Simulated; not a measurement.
**What do other settings change for the unslipped end of a generalised stacking fault on (110) of BePd (80 atoms)?**

The cell holds 80 atoms: 40 Be and 40 Pd. Its edges and angles: a = 5.626 Å, b = 7.956 Å, c = 19.891 Å, α = 90.0°, β = 90.0°, γ = 90.0°. It derives from BePd (CsCl-type). CsCl-type BePd (a = 2.813 Å), cell with z along [110], 2 x 2 x 5 periods; the third cell vector is tilted by 0.000 of [001] and lengthened by 0 Å, so the stacking has no slip; displaced by a Gaussian of 0.01 Å.

Geometry: as in the input.

Reference run: Kohn-Sham DFT, PBE, PAW (set soft_2), plane waves, cutoff 420 eV, k-mesh 4×3×1, methfessel-paxton smearing of 0.15 eV.

* r.m.s. force component: 0.0761 eV/Å
* pressure: 2.969 GPa
* spacing of highest filled and lowest empty level: 0.0052 eV
* SCF cycles: 7
* time: 2 min on 4 threads of Intel Xeon Platinum 8488C (Sapphire Rapids), shared host

Q: Estimate how much each variant changes the results, and its time and memory.
- support functions low
- cutoff 300 eV
- Γ point alone
- cutoff 600 eV
- support functions medium

Each row is set against the plane-wave reference (Kohn-Sham DFT, PBE, PAW (set soft_2), plane waves; r.m.s. force component 0.0761 eV/Å). Energies are set beside the reference only for runs with its functional, potentials and electron count. The program adds a Pulay correction for the finite basis to its stress, so pressure follows the cutoff otherwise than in a code without one. Times are for 4 threads of Intel Xeon Platinum 8488C (Sapphire Rapids), shared host. The reference's time includes the DOS and grids, which some other runs skip.

```
                     run  Δ force, r.m.s. (meV/Å)  share of r.m.s. force (%)  Δ energy (meV/atom)  Δ pressure (GPa)  cycles     time  host memory (GiB)
               reference                        -                          -                    -                 -       7    2 min                4.9
   support functions low                    0.519                      0.683                -1.62            0.0243      14  2.5 min                2.9
           cutoff 300 eV                     2.01                       2.64                  101           -0.0195       7     77 s                5.0
           Γ point alone                     29.3                       38.5                  286              2.98       8      9 s                1.5
           cutoff 600 eV                    0.083                      0.110                -1.43           -0.0188       6    3 min                5.6
support functions medium                    0.519                      0.683                -1.62            0.0243      14  2.5 min                2.9
```

Among numerical settings the force difference runs from 0.083 meV/Å (cutoff 600 eV) to 29 meV/Å (Γ point alone). At 80 atoms the fastest of the runs at a preset level, support functions medium, takes roughly 1.2 times the time of plane waves (whose run also made extra analyses, so the like-for-like ratio is larger), in 14 SCF cycles against 7. Differences between support functions and plane waves include what basis error the plane-wave run still has. The cell is under 6 Å thick along one periodic direction, so every atom has periodic images of itself close by, which move with it.

[Logs are printed without paths, hosts, clocks, repeated set-up lines and the standing remarks that a program may print on its own settings, such as how far it seeks lower states.]

[Hosts, paths, dates, database ids (printed as entryN), source tags and the programs' standing remarks are cut or masked in the printed files.]
